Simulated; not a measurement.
# MgSc2S4 (Fd-3m): Y_Sc, q = +1, part 2 of 2

How does the lattice of MgSc2S4 (Fd-3m) respond to Y_Sc at charge +1, and which states lie at the filling edge? The model is a cell of 56 host atoms with 1 Sc taken out and 1 Y put in.

Plane-wave PAW DFT, PBEsol and LDA; relaxation and single points of a defect supercell at fixed charge in a uniform background.

So far: The starting structure; Geometry, PBEsol.

## (3) Single point

Level of this step: plane-wave PAW DFT, PBEsol; single point of a charged defect supercell on the structure relaxed with PBEsol.

Defect states can disperse in a cell of this size, so the energy is taken again at a 2×2×2 shifted mesh, on the relaxed structure. This run also reports how far each state near the gap is spread, and the spin density at the nuclei.

The sampling is now a 2×2×2 shifted mesh.

Contents of qp1_M1.point/input.yaml:

```yaml
crystal:
  checkpoint: "../qp1_M1.relax.run"
  host: checkpoint
total_charge: 1
basis:
  ecutwfc: 420
  xc_grid: 2
hamiltonian:
  xc: pbesol
kpoints:
  mp_grid: { grid: [2, 2, 2], shift: [0.5, 0.5, 0.5] }
magnetization:
  spin_polarized: true
  initial_magnetization: 1
  spin_locking: { lock_magnetization: hard }
scf:
  occupations: { method: fermi_dirac, width: 0.01 }
  max_iter: 80
output:
  forces: true
  eigenvalues: true
  charged_corrections:
    epsilon: 6.61
    static_epsilon: 15.67
    defect_position: [0.625, 0.375, 0.375]
  eigenstates: { localisation: true }
  populations: true
  efg: {}
  band_densities: [{ bands: [v1, v1] }, { bands: [c1, c1] }]
  write_density: true
  write_potential: true
  volumetric_format: npy
checkpoint:
  read: "../qp1_M1.relax.run"
  write: "../qp1_M1.point.run"
  compress: false
  write_wavefunctions: false
  write_every: 100000
```

Launch:

```
dft run input.yaml --threads 4 --pin off --max-ram 7536MiB --backend cpu --events-out ev --progress --plain --runs-dir out
```

Numbers of over 12 decimals in the logs are rounded to 6 here.

Log:

```text
[...]
crystal.checkpoint: the structure is that of <dir>, a `relax` run, at its step 4: its result, under pbesol at a charge of 1 e; 56 atoms read, 0 with a starting moment; crystal.structure_sha256 for this input is
Y: output.efg is read without spin–orbit coupling, which moves field gradients at and beside such atoms by some per cent and up to a factor of two; PAW files take it under magnetization.noncollinear and magnetization.spin_orbit
[...]
Crystal: 56 atoms, lattice volume = 1184.527 Å³
Basis set: ecut = 420 eV, 23031 PW (Γ), exchange–correlation on 144×144×144 points (8 copies of the dense FFT grid, shifted against one another)
Bands: 280, of which v1, the nominal top of the filled ones, is band 224 counted from 1 (223 counted from 0)
Symmetry: 1 space group operations
[...]
k-points: 4 of 8 (time reversal used)
[...]
Stability of the state it starts from, as read at its close in the collinear treatment: not read negative (Ritz values of 1 − χ₀K, real part plus size of imaginary part, from 1.0 to 1.2, by its mixing steps under no symmetry); [...]
Starting moments: Σ|m| = 1 μB on 56 of 56 sites; this step starts from the density that it was given
[...]
iter 1 solved again at ethr=4.23e-6 eV; its pass at ethr=3.10e-3 eV (dr2=1.89e-2 eV) is discarded
SCF iter   1: F=—  HF=-79186.983376 eV  |F-HF|=—  |Δ(HF+E_count)|=         —  Δρ=1.08e-3 (↑3.31e-4 ↓1.08e-3)  dr2=1.89e-2  dr2_m=3.56e-3  M=1.000 μB ∫|m|=1.062 μB  β_m=0.30  ethr=4.23e-6  ⟨swp⟩=5.8  Hψ=13887  notcnv=0
[...]
spin=Collinear: Kerker preconditioning applied to the charge; magnetization (m = ρ↑ − ρ↓) channel mixes plain (no charge-response kernel on spin).
SCF iter   2: F=—  HF=-79186.982867 eV  |F-HF|=—  |Δ(HF+E_count)|=   5.09e-4  Δρ=7.99e-4 (↑2.56e-4 ↓7.99e-4)  dr2=1.11e-2  dr2_m=2.02e-3  M=1.000 μB ∫|m|=1.061 μB  β_m=0.65  ethr=4.23e-6  ⟨swp⟩=1.0  Hψ=2240  notcnv=0
[...]
SCF iter   9: F=-79186.982817 eV  HF=-79186.982817 eV  |F-HF|=1.35e-8  |Δ(HF+E_count)|=   3.43e-9  Δρ=4.09e-7 (↑3.90e-7 ↓4.09e-7)  dr2=2.58e-8  dr2_m=3.42e-11  M=1.000 μB ∫|m|=1.060 μB  ethr=2.24e-11  ⟨swp⟩=7.8  Hψ=12291  notcnv=0
SCF 1 converged in 9 iterations: F = -79186.982817 eV  dr2 = 2.58e-8
[...]
SCF converged after 9 iterations
[...]
Magnetization: 1.0000 μB (224.0000 up, 223.0000 down)
Absolute magnetization: 1.0612 μB (∫|ρ↑−ρ↓|, with the PAW one-centre terms)
[...]
Per-site moments (μB) at R_I (Å): [(0.000579603, 1.002292), (0.000503969, 1.002759), (0.000515843, 1.002235), [... 53 left out ...]
Free energy (F): -79186.982817 eV
[...]
Internal energy: -79186.970723 eV  (E = F + TS)
E sigma→0 (E₀):  -79186.976770 eV
Entropy (-TS):   -0.012094 eV (-0.216 meV/atom)
Fermi energy:    5.869100 (↑ 6.856120, ↓ 5.869100) eV
[...]
--- Forces (eV/Å), atoms counted from 1 ---
  atom   1  Mg    -0.01774486    -0.00294408    -0.00213584
  atom   2  Mg    -0.01932083    -0.00657845    -0.00437996
  [... 8 atoms left out ...]
  atom  11  Sc    -0.00106689    -0.00096593    -0.00096048
  [... 3 atoms left out ...]
  atom  15  Sc     0.01444516     0.00280042     0.00461519
  [... 3 atoms left out ...]
  atom  19  Sc     0.01667972     0.00068506     0.00264498
  [... 3 atoms left out ...]
  atom  23  Y      0.00053849     0.00118375     0.00129107
  [... 7 atoms left out ...]
  atom  31  S     -0.00742479     0.00554861     0.00652203
  [... 8 atoms left out ...]
  atom  40  S     -0.00437575    -0.00040958     0.01838817
  atom  41  S      0.00774476    -0.00681567    -0.00737307
  [... 5 atoms left out ...]
  atom  47  S      0.00219636    -0.01478361    -0.00178883
  [... 3 atoms left out ...]
  atom  51  S      0.00456229     0.00113010    -0.01895921
  [... 3 atoms left out ...]
  atom  55  S     -0.00317465     0.01730322     0.00004036
  [... 1 atom left out ...]
  max |Σ_I F_I| component: 3.17e-6 eV/Å
--- PAW observables at the nuclei: V_zz in 10²¹ V/m², potentials from the cell's mean, atoms counted from 1 ---
  [... 20 lines on atoms farther from the defect left out ...]
  atom  11  Sc V_zz =    -0.441696   η = 0.4428   by run symmetry: allowed
            electrostatic potential = -2365.897232 V   contact ρ = 48427.269552 e/Å³   contact ρ_s (e/Å³): all electrons -0.014885, valence -0.016020
  [... 6 lines on atoms farther from the defect left out ...]
  atom  15  Sc V_zz =    -0.464542   η = 0.4212   by run symmetry: allowed
[...]
atom  19  Sc V_zz =    -0.461978   η = 0.4275   by run symmetry: allowed
[...]
atom  23  Y  V_zz =    -0.946043   η = 0.0958   by run symmetry: allowed
[...]
atom  31  S  V_zz =    +1.855343   η = 0.5466   by run symmetry: allowed
[...]
atom  40  S  V_zz =    +1.872671   η = 0.5672   by run symmetry: allowed
[...]
atom  41  S  V_zz =    +1.855742   η = 0.5417   by run symmetry: allowed
[...]
atom  47  S  V_zz =    +1.878298   η = 0.5622   by run symmetry: allowed
[...]
atom  51  S  V_zz =    +1.873213   η = 0.5727   by run symmetry: allowed
[...]
atom  55  S  V_zz =    +1.880924   η = 0.5704   by run symmetry: allowed
[...]
--- Charged-cell corrections in eV (Makov–Payne, q = +1.000 e, ε = 6.610 of the electrons, 15.670 with the ions) ---
[...]
E_corr1          = +0.292086  (monopole, q²α_M/2εL)
  F Makov-Payne    = n/a  (the rows are of the electrons' constant alone; dft place-levels tells what screens the charge)
[...]
--- Band table (eV; the first three rows and the last of 8) ---
[...]
[... further k-points left out ...]
--- Löwdin populations: 56 sites ---
  site symbol       q [e]    m [muB]
     0     Mg      8.5538    -0.0007
     1     Mg      8.5519    -0.0008
  [... 8 atoms left out ...]
    10     Sc     10.1720    -0.0032
  [... 3 atoms left out ...]
    14     Sc     10.1739    -0.0034
  [... 3 atoms left out ...]
    18     Sc     10.1737    -0.0034
  [... 3 atoms left out ...]
    22      Y     10.3648    -0.0018
  [... 7 atoms left out ...]
    30      S      6.6543     0.0354
  [... 8 atoms left out ...]
    39      S      6.6550     0.0339
    40      S      6.6543     0.0354
  [... 5 atoms left out ...]
    46      S      6.6549     0.0337
  [... 3 atoms left out ...]
    50      S      6.6551     0.0338
  [... 3 atoms left out ...]
    54      S      6.6549     0.0339
  [... 1 atom left out ...]
  spilling = 0.004781 (of n_electrons = 447.000000)
--- Band densities, each state counted as filled ---
  window                                       electrons  max residual (eV)  cut levels
  bands: [v1, v1]                    1.000000 + 1.000000             1.2e-8           2
  bands: [c1, c1]                    1.000000 + 1.000000             9.9e-5           0
```

Wall time 3.8 min (4 threads of Arm Neoverse V1, shared host); peak memory 6.2 GiB; 14 min of CPU time.

Under PBEsol at a 2×2×2 shifted mesh the largest force component on this structure is 0.03 eV/Å.

From eigenstates.tsv, first k-point; energies on the run's zero. The participation number counts the atoms that a state is spread over, of 56; bands count from 0.

```csv
spin,band,energy (eV),occupation,participation,largest share on,share
down,217,5.305,1.00,27.4,S40,0.05
down,218,5.322,1.00,24.5,S52,0.08
down,219,5.559,1.00,31.8,S29,0.04
down,220,5.587,1.00,31.1,S29,0.06
down,221,5.588,1.00,29.1,S31,0.07
down,222,5.861,0.69,36.9,S31,0.04
down,223,5.881,0.22,36.1,S31,0.04
down,224,7.867,0.00,37.8,Sc10,0.04
down,225,7.991,0.00,29.2,Sc24,0.06
down,226,8.001,0.00,29.0,Sc14,0.06
down,227,8.169,0.00,28.6,Sc19,0.06
up,218,5.297,1.00,25.0,S52,0.08
up,219,5.534,1.00,32.6,S29,0.05
up,220,5.556,1.00,31.0,S51,0.05
up,221,5.556,1.00,30.9,S47,0.05
up,222,5.835,1.00,36.9,S31,0.04
up,223,5.847,1.00,36.2,S31,0.04
up,224,7.863,0.00,37.9,Sc10,0.04
up,225,7.987,0.00,29.2,Sc24,0.06
up,226,7.996,0.00,29.0,Sc14,0.06
up,227,8.165,0.00,28.7,Sc19,0.06
up,228,8.169,0.00,31.0,Sc21,0.06
```

Löwdin populations of the atoms near the centre, and their excess over far atoms of the same element, which can also hold differences between inequivalent host sites (the log counts sites from 0):

```csv
atom,distance from the centre (Å),electrons,excess
Y23,0.01,10.365,-
S47,2.68,6.655,-0.019
S31,2.68,6.654,-0.020
S40,2.68,6.655,-0.019
S51,2.69,6.655,-0.019
S55,2.69,6.655,-0.019
S41,2.69,6.654,-0.020
Sc15,3.78,10.174,0.002
```

The atoms' spheres hold 0.72 of the 1 μB, none over 0.03 μB.

Isotropic hyperfine couplings from the contact spin densities (Fermi contact term with core polarisation, no dipolar part), the largest:

```csv
atom,isotope,distance from the centre (Å),contact spin density (e/Å³),A (MHz)
Sc22,45Sc,7.48,-0.0169,-2.7
Sc21,45Sc,7.47,-0.0169,-2.7
Sc24,45Sc,7.48,-0.0164,-2.7
Sc9,45Sc,6.48,-0.0155,-2.5
Sc10,45Sc,6.47,-0.0154,-2.5
Sc16,45Sc,6.48,-0.0154,-2.5
Sc20,45Sc,6.47,-0.0153,-2.5
Sc17,45Sc,6.48,-0.0153,-2.5
Sc14,45Sc,6.48,-0.0153,-2.5
Sc19,45Sc,3.79,-0.0152,-2.5
```

Spin density in the ac plane at fractional y = 0.375, through the centre, with atoms of Sc and Y and S within 0.45 Å of it.

Values in units of 1e-3 e/Å³, 13 rows by 16 columns, each cell a mean:
```
 0.1 -0.1 -0.1  0.0  1.8  4.9  2.5  0.6  0.1  0.1  0.1  0.0  1.1  5.6  4.6  1.5
 0.6 -0.4 -0.4  0.0  4.2  6.2  4.1  2.9  0.3  0.0  0.0  0.1  1.7  4.9  4.3  6.2
 0.2  0.0 -0.1  0.0  1.0  3.4  6.2  2.1  0.1  0.1  0.1  0.0  0.4  1.8  4.6  2.9
 0.9  4.7  4.1  0.9  0.0  0.2  0.4  0.1  1.1  3.3  2.0  0.5  0.0  0.1  0.3  0.1
 2.1  6.4  4.0  4.4  0.4 -0.5 -0.6  0.0  3.4  5.2  3.6  2.2  0.2  0.0  0.0  0.1
 0.6  2.3  5.6  3.6  0.3 -0.3 -0.3  0.0  1.3  4.2  6.5  2.2  0.1  0.0  0.0  0.0
 0.0  0.3  0.6  0.2  0.6  2.5  1.9  0.4  0.1  0.6  0.8  0.2  0.3  1.1  0.9  0.2
 0.3  0.0  0.0  0.2  2.7  6.0  4.5  3.3  0.2  0.3  0.0  0.0  2.3  6.8  3.4  2.0
 0.4  0.0  0.0  0.1  1.3  2.9  6.3  3.8  0.3  0.0  0.3  0.0  2.0  5.2  5.2  4.3
 0.1  0.6  0.5  0.1  0.1  0.6  1.1  0.4  0.1  0.7  0.7  0.2  0.2  1.4  2.6  1.0
 2.3  6.1  3.2  1.0  0.1  0.0  0.0  0.0  1.2  5.8  5.3  2.1  0.2 -0.2 -0.4  0.0
 3.0  4.8  5.7  3.6  0.3  0.0  0.0  0.1  1.2  3.9  3.9  5.0  0.5 -0.5 -0.6 -0.1
 0.5  2.9  5.3  1.6  0.1  0.2  0.2  0.0  0.2  1.4  3.2  1.7  0.1  0.3  0.2  0.0
```
Columns run along a (10.6 Å), rows up along c (10.6 Å). Atoms in or near the plane, at fractional coordinates: Sc at (0.37, 0.63), Sc at (0.88, 0.12), Sc at (0.12, 0.88), Y at (0.62, 0.38), S at (0.37, 0.87), S at (0.88, 0.36), S at (0.37, 0.39), S at (0.88, 0.88), S at (0.13, 0.64), S at (0.64, 0.12), S at (0.12, 0.12), S at (0.61, 0.63).

Electrostatic potential energy in the ac plane at fractional y = 0.375, through the centre, with atoms of Sc and Y and S within 0.45 Å of it. With pseudopotentials it is smooth inside the atoms' cores, unlike the true potential.

Ten even steps from '0' (-43 eV) to '9' (11 eV), each cell a mean:
```
988778899988899999999999987789
874224788643589999999999742358
861001688323269999999999623337
862002688423269999999999732248
986446899754689999999999876689
998888999988899999999999999999
998768999876789998788999999999
985223788521268974336899999999
973332687300047852323899999999
985223787410158862225899999999
998768998755678987568999999999
999999999988899998889999999999
999999999876789987667899998999
999999999632368862002689854579
999999998423258850000488523248
999999998632368851000588523248
999999999877799975335789853479
999999999999999998778999988899
999889999999999999888999877789
986446899999999997434798632368
862323799999999984232587400037
862323799999999984222688510047
986447999999999997556898754578
998889999999999999999999988889
```
Columns run along a (10.6 Å; values clipped at the 3rd and 97th percentile), rows up along c (10.6 Å). Atoms in or near the plane, at fractional coordinates: Sc at (0.37, 0.63), Sc at (0.88, 0.12), Sc at (0.12, 0.88), Y at (0.62, 0.38), S at (0.37, 0.87), S at (0.88, 0.36), S at (0.37, 0.39), S at (0.88, 0.88), S at (0.13, 0.64), S at (0.64, 0.12), S at (0.12, 0.12), S at (0.61, 0.63).

Valence density in the ac plane at fractional y = 0.375, through the centre, with atoms of Sc and Y and S within 0.45 Å of it. It is the smooth field of the valence electrons, not physical close to the nuclei.

Ten steps, logarithmic in the rise over the least value, from '_' (0.0 e/Å³) to '@' (7.1 e/Å³), each cell a mean:
```
::::--====--::..::----==----::............__..::--==++++==--
----**%%%%**--::--++++++++==--..____________..::==++++++++==
--++%%@@@@%%++--==**++==++++--..____________..--++++==++**++
--==##@@@@%%++--==++++++++++--..____________..--++**++++++==
::::==****==::::--++++++++==::..____________..::--==++++==--
..::::------::::::--====--::........::::........::::::::::..
..::==++++==--::::--==++==::..::--======--::..........______
::==++++++++++----++%%%%##++----==++++++++--::..____________
::==++++==++++====##@@@@@@**====++++==++++==::..__________..
::==++++++++++----**%%@@%%**--==++**++++++==::____________..
..--==++++==--::::--++**++--::::==++++++==--..____________..
....::::::::......::------::::::::--------....__............
........______..::==++++++--::::::--++++--::....::--------::
..____________..--++++++**++----==**####**==::--==++++++==--
::..__________::==++++--++++==--++%%%%%%%%++--==++++==++++==
::____________::--++++++++++----++##%%%%##++--==++++==++++==
..____________..::====++==--::::--++****++--::--==++++++==--
..................::::::::........::------::..::--======--::
..::--------::........________..::--======--::::::--==--::..
--==++++++++--::..____________..--++++**++==--::==##%%##++::
==++++==++++==::..__________..::==++++==++++==--**@@@@@@##==
==++++++++++==::..__________..::==++++++++++==--**%%@@@@##--
--==++++++++--::____________..::--==++++++==--::--**##**==::
::::--====--::..................::::------::....::------::::
```
Columns run along a (10.6 Å), rows up along c (10.6 Å). Atoms in or near the plane, at fractional coordinates: Sc at (0.37, 0.63), Sc at (0.88, 0.12), Sc at (0.12, 0.88), Y at (0.62, 0.38), S at (0.37, 0.87), S at (0.88, 0.36), S at (0.37, 0.39), S at (0.88, 0.88), S at (0.13, 0.64), S at (0.64, 0.12), S at (0.12, 0.12), S at (0.61, 0.63).

## (4) Single point, LDA

LDA on the same structure is run to see how far the result rests on the functional, though not on the errors that semilocal functionals share; the sampling changes too, to one point at (¼, ¼, ¼), so differences hold both changes. This run also reports how far each state near the gap is spread, and the spin density at the nuclei.

The sampling is now one point at (¼, ¼, ¼).

Contents of qp1_M1.lda/input.yaml:

```yaml
crystal:
  checkpoint: "../qp1_M1.relax.run"
  host: checkpoint
total_charge: 1
basis:
  ecutwfc: 420
  xc_grid: 2
hamiltonian:
  xc: lda
kpoints:
  mp_grid: { grid: [1, 1, 1], shift: [0.25, 0.25, 0.25] }
magnetization:
  spin_polarized: true
  initial_magnetization: 1
  spin_locking: { lock_magnetization: hard }
scf:
  occupations: { method: fermi_dirac, width: 0.01 }
  max_iter: 80
output:
  forces: true
  eigenvalues: true
  charged_corrections:
    epsilon: 6.61
    static_epsilon: 15.67
    defect_position: [0.625, 0.375, 0.375]
  eigenstates: { localisation: true }
  populations: true
  efg: {}
checkpoint:
  write: "../qp1_M1.lda.run"
  compress: false
  write_wavefunctions: false
  write_every: 100000
```

Log:

```text
[...]
Crystal: 56 atoms, lattice volume = 1184.527 Å³
Basis set: ecut = 420 eV, 23031 PW (Γ), exchange–correlation on 144×144×144 points (8 copies of the dense FFT grid, shifted against one another)
Bands: 280, of which v1, the nominal top of the filled ones, is band 224 counted from 1 (223 counted from 0)
Symmetry: 1 space group operations
[...]
k-points: 1
[...]
Starting moments: Σ|m| = 1 μB on 56 of 56 sites
[...]
SCF iter   1: F=—  HF=-78209.367283 eV  |F-HF|=—  |Δ(HF+E_count)|=         —  Δρ=2.09e-2 (↑2.02e-2 ↓2.09e-2)  dr2=5.00e1  dr2_m=1.01e-2  M=1.000 μB ∫|m|=1.009 μB  β_m=0.30  ethr=3.10e-3  ⟨swp⟩=5.0  Hψ=1774  notcnv=0  defer=22
[...]
atom  55  S  V_zz =    +1.977188   η = 0.6518   by run symmetry: allowed
[...]
E_corr1          = +0.292086  (monopole, q²α_M/2εL)
[...]
--- Band table (eV) ---
[...]
--- Löwdin populations: 56 sites ---
  site symbol       q [e]    m [muB]
     0     Mg      8.5649    -0.0006
     1     Mg      8.5630    -0.0007
[...]
10     Sc     10.2043     0.0014
[...]
14     Sc     10.1952    -0.0039
[...]
18     Sc     10.1950    -0.0039
[...]
22      Y     10.3765    -0.0017
[...]
30      S      6.6366     0.0486
  [... 8 atoms left out ...]
    39      S      6.6424     0.0290
    40      S      6.6366     0.0484
  [... 5 atoms left out ...]
    46      S      6.6423     0.0288
  [... 3 atoms left out ...]
    50      S      6.6425     0.0289
  [... 3 atoms left out ...]
    54      S      6.6424     0.0289
  [... 1 atom left out ...]
  spilling = 0.004817 (of n_electrons = 447.000000)
[key lines of the parts left out:]
SCF converged after 13 iterations
Magnetization: 1.0000 μB (224.0000 up, 223.0000 down)
Free energy (F): -78228.046116 eV
Fermi energy:    5.718818 (↑ 6.656348, ↓ 5.717136) eV
```

The job ended after 79 s (4 threads; peak memory 3.3 GiB).

Under LDA at one point at (¼, ¼, ¼) the largest force component on this structure is 0.06 eV/Å.

The atoms' spheres hold 0.71 of the 1 μB, none over 0.04 μB.

Isotropic hyperfine couplings from the contact spin densities (Fermi contact term with core polarisation, no dipolar part), the largest:

```csv
atom,isotope,distance from the centre (Å),contact spin density (e/Å³),A (MHz)
Sc22,45Sc,7.48,-0.0175,-2.8
Sc21,45Sc,7.47,-0.0175,-2.8
Sc24,45Sc,7.48,-0.0161,-2.6
Sc16,45Sc,6.48,-0.0152,-2.4
Sc20,45Sc,6.47,-0.0152,-2.4
```

From the caveats of place-levels on the PBEsol run of this state at a 2×2×2 shifted mesh, each cut to its opening words:

- charge +1 (1 μB): it parts from the run at its places by a charge that spreads by about 5.1 Å along one vector (1.8 Å or more is wide), by its potential at epsilon 6.61, taken [...]
- charge +1 (1 μB): a band-filling correction moves a carrier to the host's band edge, which changes its energy by -0.180 eV

## (5) Results

- charge: +1
- total moment: 1.00 μB, locked in the input
- energy gained in the first finished relaxation of this state as set up: 0.74 eV, from the randomly displaced start
- largest displacement from the ideal sites (PBEsol): 0.13 Å
- neighbours of Y23 (PBEsol): S 2.68, S 2.68, S 2.68, S 2.68, S 2.69, S 2.69 Å
- move of Y23 off its site: 0.00 Å
- states at the filling edge (PBEsol, 2×2×2 shifted mesh): filled in part
- states at the filling edge (LDA, one point at (¼, ¼, ¼)): filled in part

In words: At charge +1 the cell relaxes by 0.74 eV from its start (a figure that depends in part on that start) in its first finished relaxation; after the last one (PBEsol) atoms stand up to 0.13 Å from the ideal sites. place-levels (PBEsol) holds charge +1 at 1 μB, and puts (+1/0) at 0.00 eV (with band filling) above the valence top, with a gap of 1.46 eV. The energy fell by 0.741 eV from the randomly displaced start; against the sites as typed, S41 ends farthest off, by 0.13 Å, once the mean shift is taken out. Against a neutral run at the same places, place-levels reads the difference in charge as wide (5.11 Å where it is widest against the cell, wide from 1.83 Å); the carrier so read can be that of either run. Under PBEsol at a 2×2×2 shifted mesh, some levels at the filling edge are filled in part, under a smearing of 0.01 eV. Under PBEsol at a 2×2×2 shifted mesh, the place-levels run that reads this state adds a band-filling term of -0.18 eV, which it does where it finds carriers beyond a band edge of the host. Under PBEsol the spin or a carrier reads as spread out; as far as it is, those hyperfine couplings shrink as the cell grows and aren't those of a centre alone. Under LDA at one point at (¼, ¼, ¼), some levels at the filling edge are filled in part, under a smearing of 0.01 eV. Under LDA at one point at (¼, ¼, ¼), the place-levels run that reads this state adds a band-filling term of -0.18 eV, which it does where it finds carriers beyond a band edge of the host. Keep in mind (PBEsol results): PBEsol makes the gap too small and tends to spread out bound carriers.

[Logs are printed without paths, hosts, clocks, repeated set-up lines and the standing remarks that a program may print on its own settings, such as how far it seeks lower states.]

[Hosts, paths, dates, database ids (printed as entryN), source tags and the programs' standing remarks are cut or masked in the printed files.]

[A defect's name tells the site on which it was built; relaxed atoms can leave that site.]

[For some hosts the program warned that the k-mesh of the response run may be too coarse for force constants and the static dielectric constant; such warnings are not shown here.]
